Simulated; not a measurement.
An input for the program (CsCaH3 (Pm-3m)):

```yaml
crystal:
  lattice:
    - [9.242372, 0.0, 0.0]
    - [0.0, 9.242372, 0.0]
    - [0.0, 0.0, 9.242372]
  atoms:
    - { symbol: Cs, position: [0.0, 0.0, 0.0] }
    - { symbol: Ca, position: [0.25, 0.25, 0.25] }
    - { symbol: H, position: [0.25, 0.0, 0.25] }
    - { symbol: H, position: [0.0, 0.25, 0.25] }
    - { symbol: H, position: [0.25, 0.25, 0.0] }
    - { symbol: Cs, position: [0.0, 0.0, 0.5] }
    - { symbol: Ca, position: [0.25, 0.25, 0.75] }
    - { symbol: H, position: [0.25, 0.0, 0.75] }
    - { symbol: H, position: [0.0, 0.25, 0.75] }
    - { symbol: H, position: [0.25, 0.25, 0.5] }
    - { symbol: Cs, position: [0.0, 0.5, 0.0] }
    - { symbol: Ca, position: [0.25, 0.75, 0.25] }
    - { symbol: H, position: [0.25, 0.5, 0.25] }
    - { symbol: H, position: [0.0, 0.75, 0.25] }
    - { symbol: H, position: [0.25, 0.75, 0.0] }
    - { symbol: Cs, position: [0.0, 0.5, 0.5] }
    - { symbol: Ca, position: [0.25, 0.75, 0.75] }
    - { symbol: H, position: [0.25, 0.5, 0.75] }
    - { symbol: H, position: [0.0, 0.75, 0.75] }
    - { symbol: H, position: [0.25, 0.75, 0.5] }
    - { symbol: Cs, position: [0.5, 0.0, 0.0] }
    - { symbol: Ca, position: [0.75, 0.25, 0.25] }
    - { symbol: H, position: [0.75, 0.0, 0.25] }
    - { symbol: H, position: [0.5, 0.25, 0.25] }
    - { symbol: H, position: [0.75, 0.25, 0.0] }
    - { symbol: Cs, position: [0.5, 0.0, 0.5] }
    - { symbol: Ca, position: [0.75, 0.25, 0.75] }
    - { symbol: H, position: [0.75, 0.0, 0.75] }
    - { symbol: H, position: [0.5, 0.25, 0.75] }
    - { symbol: H, position: [0.75, 0.25, 0.5] }
    - { symbol: Cs, position: [0.5, 0.5, 0.0] }
    - { symbol: Ca, position: [0.75, 0.75, 0.25] }
    - { symbol: H, position: [0.75, 0.5, 0.25] }
    - { symbol: H, position: [0.5, 0.75, 0.25] }
    - { symbol: H, position: [0.75, 0.75, 0.0] }
    - { symbol: Cs, position: [0.5, 0.5, 0.5] }
    - { symbol: Ca, position: [0.75, 0.75, 0.75] }
    - { symbol: H, position: [0.75, 0.5, 0.75] }
    - { symbol: H, position: [0.5, 0.75, 0.75] }
    - { symbol: H, position: [0.75, 0.75, 0.5] }
kpoints:
  mp_grid: { grid: [1, 1, 1] }
hamiltonian:
  xc: lda
scf:
  occupations: { method: fixed }
gw:
  n_empty_bands: 832
  ecut_chi: 60.0
  qp_bands: [v1, c1]
  qp_kpoints: band_edges
  screening: { model: contour_deformation }
```

```sh
dft run input.yaml --threads 16 --pin off --max-ram 36864MiB --backend cpu --events-out ev --progress --plain --runs-dir out
```

**Question.** How long will it take on 16 threads of Arm Neoverse V1, shared host, and how much memory?

It took 24 s; on shared hardware allow 12 s to 49 s. Peak host memory was 3.7 GiB. The sizes that set the cost: 15515 plane waves a state, 1 irreducible k points, 920 bands summed, 847 plane waves in the screening and 6 SCF cycles.

The screening grows as filled bands × empty bands × pairs of k points, times the square of the screening basis for the matrix.

[Paths, hosts, dates, memory and timing lines, banners, echoed tables and standing remarks are left out of the program output.]

[Logs are printed without paths, hosts, clocks, repeated set-up lines and the standing remarks that a program may print on its own settings, such as how far it seeks lower states.]

[Runs of the session that timed out or met a known fault of the program may be left out.]

[Cells called generated may have been cut or substituted from an entry of the Crystallography Open Database or the Materials Project.]

[Hosts, paths, dates, database ids (printed as entryN), source tags and the programs' standing remarks are cut or masked in the printed files.]
